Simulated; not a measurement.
# Charge state 0 of Ni_Mg in MgH2 (P4_2/mnm), part 2 of 3

How does the lattice of MgH2 (P4_2/mnm) respond to Ni_Mg at charge 0, and which states lie at the filling edge? The model is a cell of 72 host atoms with 1 Mg taken out and 1 Ni put in.

Plane-wave PAW DFT, PBEsol; relaxation and single points of a defect supercell.

So far: Set-up; Relaxation, PBEsol.

## 2. Relaxation, PBEsol (continued)

Level of this step: plane-wave PAW DFT, PBEsol; relaxation of all atoms of a defect supercell.

Step by step:

```csv
step,energy less that of the first step (eV),largest force component (eV/Å)
1,0.0000,0.8721
2,-1.2870,0.4440
3,-1.3112,0.5357
4,-1.4914,0.2329
5,-1.5241,0.0166
6,-1.5241,0.0166
```

The atoms that moved most (Å, from the sites as typed, ahead of the random displacement, the mean shift of all atoms taken out):

```csv
atom,dx,dy,dz,length
H28,0.070,-0.071,0.266,0.284
H54,-0.071,0.070,-0.265,0.283
H34,0.074,-0.073,-0.262,0.282
H48,-0.072,0.072,0.262,0.281
H15,0.168,0.167,0.001,0.237
H71,-0.166,-0.169,0.000,0.237
H33,-0.054,0.073,0.001,0.091
H35,-0.072,0.054,-0.002,0.090
```

The largest force component ends at 0.0166 eV/Å, within the tolerance of 0.02 eV/Å. The energy fell by 1.52 eV, counted from the randomly displaced start.

Neighbours of Ni68 at the end:

```csv
atom,distance (Å)
H54,1.682
H48,1.682
H34,1.683
H28,1.683
H71,1.691
H15,1.691
Mg56,2.927
Mg62,2.928
```

## 3. Single point

Defect states can disperse in a cell of this size, so the energy is taken again at a 2×2×2 shifted mesh, on the relaxed structure. This run also reports how far each state near the gap is spread, and the spin density at the nuclei.

The sampling is now a 2×2×2 shifted mesh.

File q0_M2.point/input.yaml:

```yaml
crystal:
  checkpoint: "../q0_M2.relax.run"
  host: checkpoint
basis:
  ecutwfc: 420
  xc_grid: 2
hamiltonian:
  xc: pbesol
kpoints:
  mp_grid: { grid: [2, 2, 2], shift: [0.5, 0.5, 0.5] }
magnetization:
  spin_polarized: true
  initial_magnetization: 2
  spin_locking: { lock_magnetization: hard }
scf:
  occupations: { method: fermi_dirac, width: 0.01 }
  max_iter: 80
output:
  forces: true
  eigenvalues: true
  charged_corrections:
    epsilon: [4.16, 4.16, 4.21]
    static_epsilon: [11.89, 11.89, 8.5]
    defect_position: [0.5, 0.5, 0.666667]
  eigenstates: { localisation: true }
  populations: true
  efg: {}
  band_densities: [{ bands: [v1, v1] }, { bands: [c1, c1] }]
  write_density: true
  write_potential: true
  volumetric_format: npy
checkpoint:
  read: "../q0_M2.relax.run"
  write: "../q0_M2.point.run"
  compress: false
  write_wavefunctions: false
  write_every: 100000
```

On the command line:

```sh
dft run input.yaml --threads 4 --pin off --max-ram 7536MiB --backend cpu --events-out ev --progress --plain --runs-dir out
```

Numbers of over 12 decimals in the logs are rounded to 6 here.

Log:

```text
[...]
crystal.checkpoint: the structure is that of <dir>, a `relax` run, at its step 6: its result, under pbesol at a charge of 0 e; 72 atoms read, 1 with a starting moment; crystal.structure_sha256 for this input is
[...]
Crystal: 72 atoms, lattice volume = 723.489 Å³
Basis set: ecut = 420 eV, 14111 PW (Γ), exchange–correlation on 120×120×128 points (8 copies of the dense FFT grid, shifted against one another)
Bands: 221, of which v1, the nominal top of the filled ones, is band 148 counted from 1 (147 counted from 0)
Symmetry: 1 space group operations
[...]
k-points: 4 of 8 (time reversal used)
[...]
Starting moments: Σ|m| = 2 μB on 1 of 72 sites; this step starts from the density that it was given
[...]
SCF iter   5: F=-50544.701344 eV  HF=-50544.701344 eV  |F-HF|=1.80e-9  |Δ(HF+E_count)|=   9.92e-7  Δρ=1.34e-6 (↑1.28e-6 ↓1.34e-6)  dr2=2.83e-8  dr2_m=2.72e-9  M=2.000 μB ∫|m|=2.169 μB  ethr=3.38e-11  ⟨swp⟩=14.0  Hψ=12949  notcnv=0
SCF 1 converged in 5 iterations: F = -50544.701344 eV  dr2 = 2.83e-8
[...]
SCF converged after 5 iterations
Magnetization: 2.0000 μB (149.0000 up, 147.0000 down)
Absolute magnetization: 2.1687 μB (∫|ρ↑−ρ↓|, with the PAW one-centre terms)
[...]
Per-site moments (μB) at R_I (Å): [(3.635920543648992e-5, 0.796184), (0.000252462, 0.801472), (7.515963489532077e-6, 0.786338), [... 69 left out ...]
Free energy (F): -50544.701344 eV
[...]
Internal energy: -50544.701344 eV  (E = F + TS)
E sigma→0 (E₀):  -50544.701344 eV
Fermi energy:    4.129631 (↑ 4.725096, ↓ 3.475417) eV
[...]
--- Forces (eV/Å), atoms counted from 1 ---
  atom   1  Mg    -0.00495329    -0.00648935     0.00038153
  atom   2  Mg    -0.00025294     0.00055472     0.01912535
  [... 4 atoms left out ...]
  atom   7  Mg     0.01132834     0.00905093    -0.00168655
  [... 7 atoms left out ...]
  atom  15  H     -0.00340774    -0.00372371    -0.00601157
  [... 12 atoms left out ...]
  atom  28  H     -0.00949230     0.01040593    -0.00047421
  [... 5 atoms left out ...]
  atom  34  H     -0.01574933     0.01520661    -0.00735722
  [... 13 atoms left out ...]
  atom  48  H      0.01072100    -0.01147706     0.00538121
  [... 5 atoms left out ...]
  atom  54  H      0.01293556    -0.01176895     0.00123564
  [... 1 atom left out ...]
  atom  56  Mg     0.00224531     0.00162263     0.00837772
  [... 5 atoms left out ...]
  atom  62  Mg    -0.00277120     0.00100903    -0.00573013
  [... 5 atoms left out ...]
  atom  68  Ni    -0.00708997     0.00560875    -0.00025050
  [... 2 atoms left out ...]
  atom  71  H      0.00283900     0.00321263     0.00437285
  [... 1 atom left out ...]
  max |Σ_I F_I| component: 5.57e-7 eV/Å
--- PAW observables at the nuclei: V_zz in 10²¹ V/m², potentials from the cell's mean, atoms counted from 1 ---
  [... 12 lines on atoms farther from the defect left out ...]
  atom   7  Mg V_zz =    +0.830548   η = 0.2949   by run symmetry: allowed
            electrostatic potential = -1097.071410 V   contact ρ = 7762.811288 e/Å³   contact ρ_s (e/Å³): all electrons +0.221694, valence +0.220376
  [... 14 lines on atoms farther from the defect left out ...]
  atom  15  H  V_zz =    +0.644863   η = 0.7226   by run symmetry: allowed
[...]
atom  28  H  V_zz =    +0.597118   η = 0.9206   by run symmetry: allowed
[...]
atom  34  H  V_zz =    +0.594954   η = 0.9367   by run symmetry: allowed
[...]
atom  48  H  V_zz =    +0.598252   η = 0.9314   by run symmetry: allowed
[...]
atom  54  H  V_zz =    +0.599640   η = 0.9214   by run symmetry: allowed
[...]
atom  56  Mg V_zz =    +1.240939   η = 0.2029   by run symmetry: allowed
[...]
atom  62  Mg V_zz =    +1.242621   η = 0.2088   by run symmetry: allowed
[...]
atom  68  Ni V_zz =    +2.638320   η = 0.1594   by run symmetry: allowed
[...]
atom  71  H  V_zz =    +0.645017   η = 0.7233   by run symmetry: allowed
[...]
--- Band table (eV; the first three rows and the last of 8) ---
[...]
[... further k-points left out ...]
--- Löwdin populations: 72 sites ---
  site symbol       q [e]    m [muB]
     0     Mg      8.5631    -0.0002
     1     Mg      8.5660     0.0007
  [... 4 atoms left out ...]
     6     Mg      8.5734     0.0111
  [... 7 atoms left out ...]
    14      H      1.5216     0.0977
  [... 12 atoms left out ...]
    27      H      1.5181     0.0980
  [... 5 atoms left out ...]
    33      H      1.5184     0.0980
  [... 13 atoms left out ...]
    47      H      1.5186     0.0977
  [... 5 atoms left out ...]
    53      H      1.5182     0.0979
  [... 1 atom left out ...]
    55     Mg      8.5682     0.0182
  [... 5 atoms left out ...]
    61     Mg      8.5682     0.0182
  [... 5 atoms left out ...]
    67     Ni     17.3346     0.9719
  [... 2 atoms left out ...]
    70      H      1.5217     0.0976
  [... 1 atom left out ...]
  spilling = 0.007598 (of n_electrons = 296.000000)
--- Band densities, each state counted as filled ---
  window                                       electrons  max residual (eV)  cut levels
  bands: [v1, v1]                    1.000000 + 1.000000             4.1e-4           0
  bands: [c1, c1]                    1.000000 + 1.000000             8.7e-5           0
```

Elapsed: 3 min, on 4 threads of Arm Neoverse N1, shared host; peak memory 3.3 GiB.

Under PBEsol at a 2×2×2 shifted mesh the largest force component on this structure is 0.02 eV/Å.

States next to the filling edge at the first k-point, on the run's own zero (eigenstates.tsv). The participation number counts the atoms that a state is spread over, of 72; bands count from 0.

```csv
spin,band,energy (eV),occupation,participation,largest share on,share
down,141,1.787,1.00,15.1,H22,0.16
down,142,1.808,1.00,34.4,H69,0.06
down,143,1.951,1.00,43.7,H11,0.04
down,144,2.197,1.00,1.5,Ni68,0.80
down,145,2.232,1.00,1.7,Ni68,0.76
down,146,2.391,1.00,1.4,Ni68,0.86
down,147,4.576,0.00,4.6,Ni68,0.44
down,148,4.665,0.00,4.6,Ni68,0.44
down,149,5.851,0.00,67.3,Mg19,0.02
down,150,6.496,0.00,69.0,Mg56,0.03
down,151,6.561,0.00,47.0,Mg50,0.03
up,143,1.730,1.00,1.7,Ni68,0.76
up,144,1.779,1.00,16.6,H22,0.15
up,145,1.840,1.00,33.5,Ni68,0.08
up,146,1.948,1.00,45.2,H11,0.04
up,147,3.553,1.00,6.2,Ni68,0.35
up,148,3.667,1.00,6.6,Ni68,0.34
up,149,5.807,0.00,67.7,Mg19,0.02
up,150,6.432,0.00,56.4,Mg56,0.04
up,151,6.521,0.00,63.6,H22,0.02
up,152,6.541,0.00,39.7,Mg14,0.06
up,153,6.544,0.00,43.9,Mg26,0.04
```

Under PBEsol at the first k-point of a 2×2×2 shifted mesh, the highest filled state is spin up, spread over 7 of 72 atoms, and the lowest empty one, 0.91 eV above it, is spin down, spread over 5 of 72 atoms.

Löwdin populations of the atoms near the centre, and their excess over far atoms of the same element, which can also hold differences between inequivalent host sites (the log counts sites from 0):

```csv
atom,distance from the centre (Å),electrons,excess
Ni68,0.01,17.335,-
H28,1.68,1.518,-0.155
H34,1.68,1.518,-0.155
H48,1.68,1.519,-0.155
H54,1.69,1.518,-0.155
H15,1.69,1.522,-0.152
H71,1.69,1.522,-0.152
Mg62,2.92,8.568,0.004
```

The largest moments in the atoms' spheres: Ni68 1.01, H15 0.04, H71 0.04, H34 0.04, H28 0.04, H48 0.04 μB.

Contact couplings A = (2/3) μ0 ge μB gN μN ρs / (2S h), for each element's most abundant magnetic isotope:

```csv
atom,isotope,distance from the centre (Å),contact spin density (e/Å³),A (MHz)
Ni68,61Ni,0.01,-1.82,54.0
H15,1H,1.69,0.123,40.8
H71,1H,1.69,0.123,40.7
H34,1H,1.68,0.114,37.9
H28,1H,1.68,0.114,37.9
H54,1H,1.69,0.114,37.8
H48,1H,1.68,0.114,37.7
Mg43,25Mg,3.47,0.363,-7.4
Mg31,25Mg,3.47,0.362,-7.3
Mg49,25Mg,3.48,0.361,-7.3
```

Spin density in the ab plane at fractional z = 0.667, through the centre, with atoms of Mg and H and Ni within 0.45 Å of it.

Ten even steps from '0' (0.0 e/Å³) to '9' (2.7 e/Å³), each cell a mean:
```
0000000000000000000000000
0000000000000000000000000
0000000000000000000000000
0000000000000000000000000
0000000000000000000000000
0000000000000000000000000
0000000000000000000000000
0000000000000000000000000
0000000000000000000000000
0000000000000000000000000
0000000000002200000000000
0000000000029700000000000
0000000000026300000000000
0000000000000000000000000
0000000000000000000000000
0000000000000000000000000
0000000000000000000000000
0000000000000000000000000
0000000000000000000000000
0000000000000000000000000
0000000000000000000000000
0000000000000000000000000
0000000000000000000000000
0000000000000000000000000
```
Columns run along a (9.0 Å), rows up along b (9.0 Å). Atoms in or near the plane, at fractional coordinates: Mg at (0.00, 0.00), H at (0.37, 0.37), H at (0.16, 0.16), Mg at (0.00, 0.50), H at (0.34, 0.86), H at (0.14, 0.66), Mg at (0.50, 0.00), H at (0.86, 0.34), H at (0.66, 0.14), Ni at (0.50, 0.50), H at (0.84, 0.84), H at (0.63, 0.63).

Electrostatic potential energy in the ab plane at fractional z = 0.667, through the centre, with atoms of Mg and H and Ni within 0.45 Å of it. With pseudopotentials it is smooth inside the atoms' cores, unlike the true potential.

Ten even steps from '0' (-54 eV) to '9' (8 eV), each cell a mean:
```
0278999999730058999999850
5689999999875578999999886
8899999856988899999986898
9999999835999999999952799
9999999988999999999986899
9999999999999999999999999
9999899999999999999999999
9984599999999998799999999
9984599999999993289999999
7888999999986787799999987
1479999999731158999999863
0168999999610028999999850
0279999999710038999999851
5689999998853479999999875
8899999973788899999997888
9999999973799999999972599
9999999999999999999987899
9999999999999999999999999
9999899999999999999999999
9996389999999998579999999
9996489999999998359999999
7889999999887788889999987
1479999999852268999999863
0168999999710048999999840
```
Columns run along a (9.0 Å; values clipped at the 3rd and 97th percentile), rows up along b (9.0 Å). Atoms in or near the plane, at fractional coordinates: Mg at (0.00, 0.00), H at (0.37, 0.37), H at (0.16, 0.16), Mg at (0.00, 0.50), H at (0.34, 0.86), H at (0.14, 0.66), Mg at (0.50, 0.00), H at (0.86, 0.34), H at (0.66, 0.14), Ni at (0.50, 0.50), H at (0.84, 0.84), H at (0.63, 0.63).

Valence density in the ab plane at fractional z = 0.667, through the centre, with atoms of Mg and H and Ni within 0.45 Å of it. It is the smooth field of the valence electrons, not physical close to the nuclei.

Ten steps, logarithmic in the rise over the least value, from '0' (0 e/Å³) to '9' (37 e/Å³), each cell a mean:
```
7510000000057720000000026
3100000011013200000000002
0000000122100000000012100
0000000132100000000123200
0000000111000000000112100
0000000000000000000000000
0001110000000000000000000
0012210000000001210000000
0012210000000012310000000
1011100000012212210000000
6300000000157631100000015
8610000000279951000000037
7510000001269841000000026
3100000011134420000000012
0000000023211100000012110
0000000122100000000023210
0000000011000000000012100
0000000000000000000001000
0001110000000000110000000
0012310000000001221000000
0012210000000001321000000
1001100000001101110000000
6300000000036510000000015
8610000000168830000000037
```
Columns run along a (9.0 Å), rows up along b (9.0 Å). Atoms in or near the plane, at fractional coordinates: Mg at (0.00, 0.00), H at (0.37, 0.37), H at (0.16, 0.16), Mg at (0.00, 0.50), H at (0.34, 0.86), H at (0.14, 0.66), Mg at (0.50, 0.00), H at (0.86, 0.34), H at (0.66, 0.14), Ni at (0.50, 0.50), H at (0.84, 0.84), H at (0.63, 0.63).

(Continued in part 3 of 3.)

[Logs are printed without paths, hosts, clocks, repeated set-up lines and the standing remarks that a program may print on its own settings, such as how far it seeks lower states.]

[Hosts, paths, dates, database ids (printed as entryN), source tags and the programs' standing remarks are cut or masked in the printed files.]

[A defect's name tells the site on which it was built; relaxed atoms can leave that site.]

[For some hosts the program warned that the k-mesh of the response run may be too coarse for force constants and the static dielectric constant; such warnings are not shown here.]
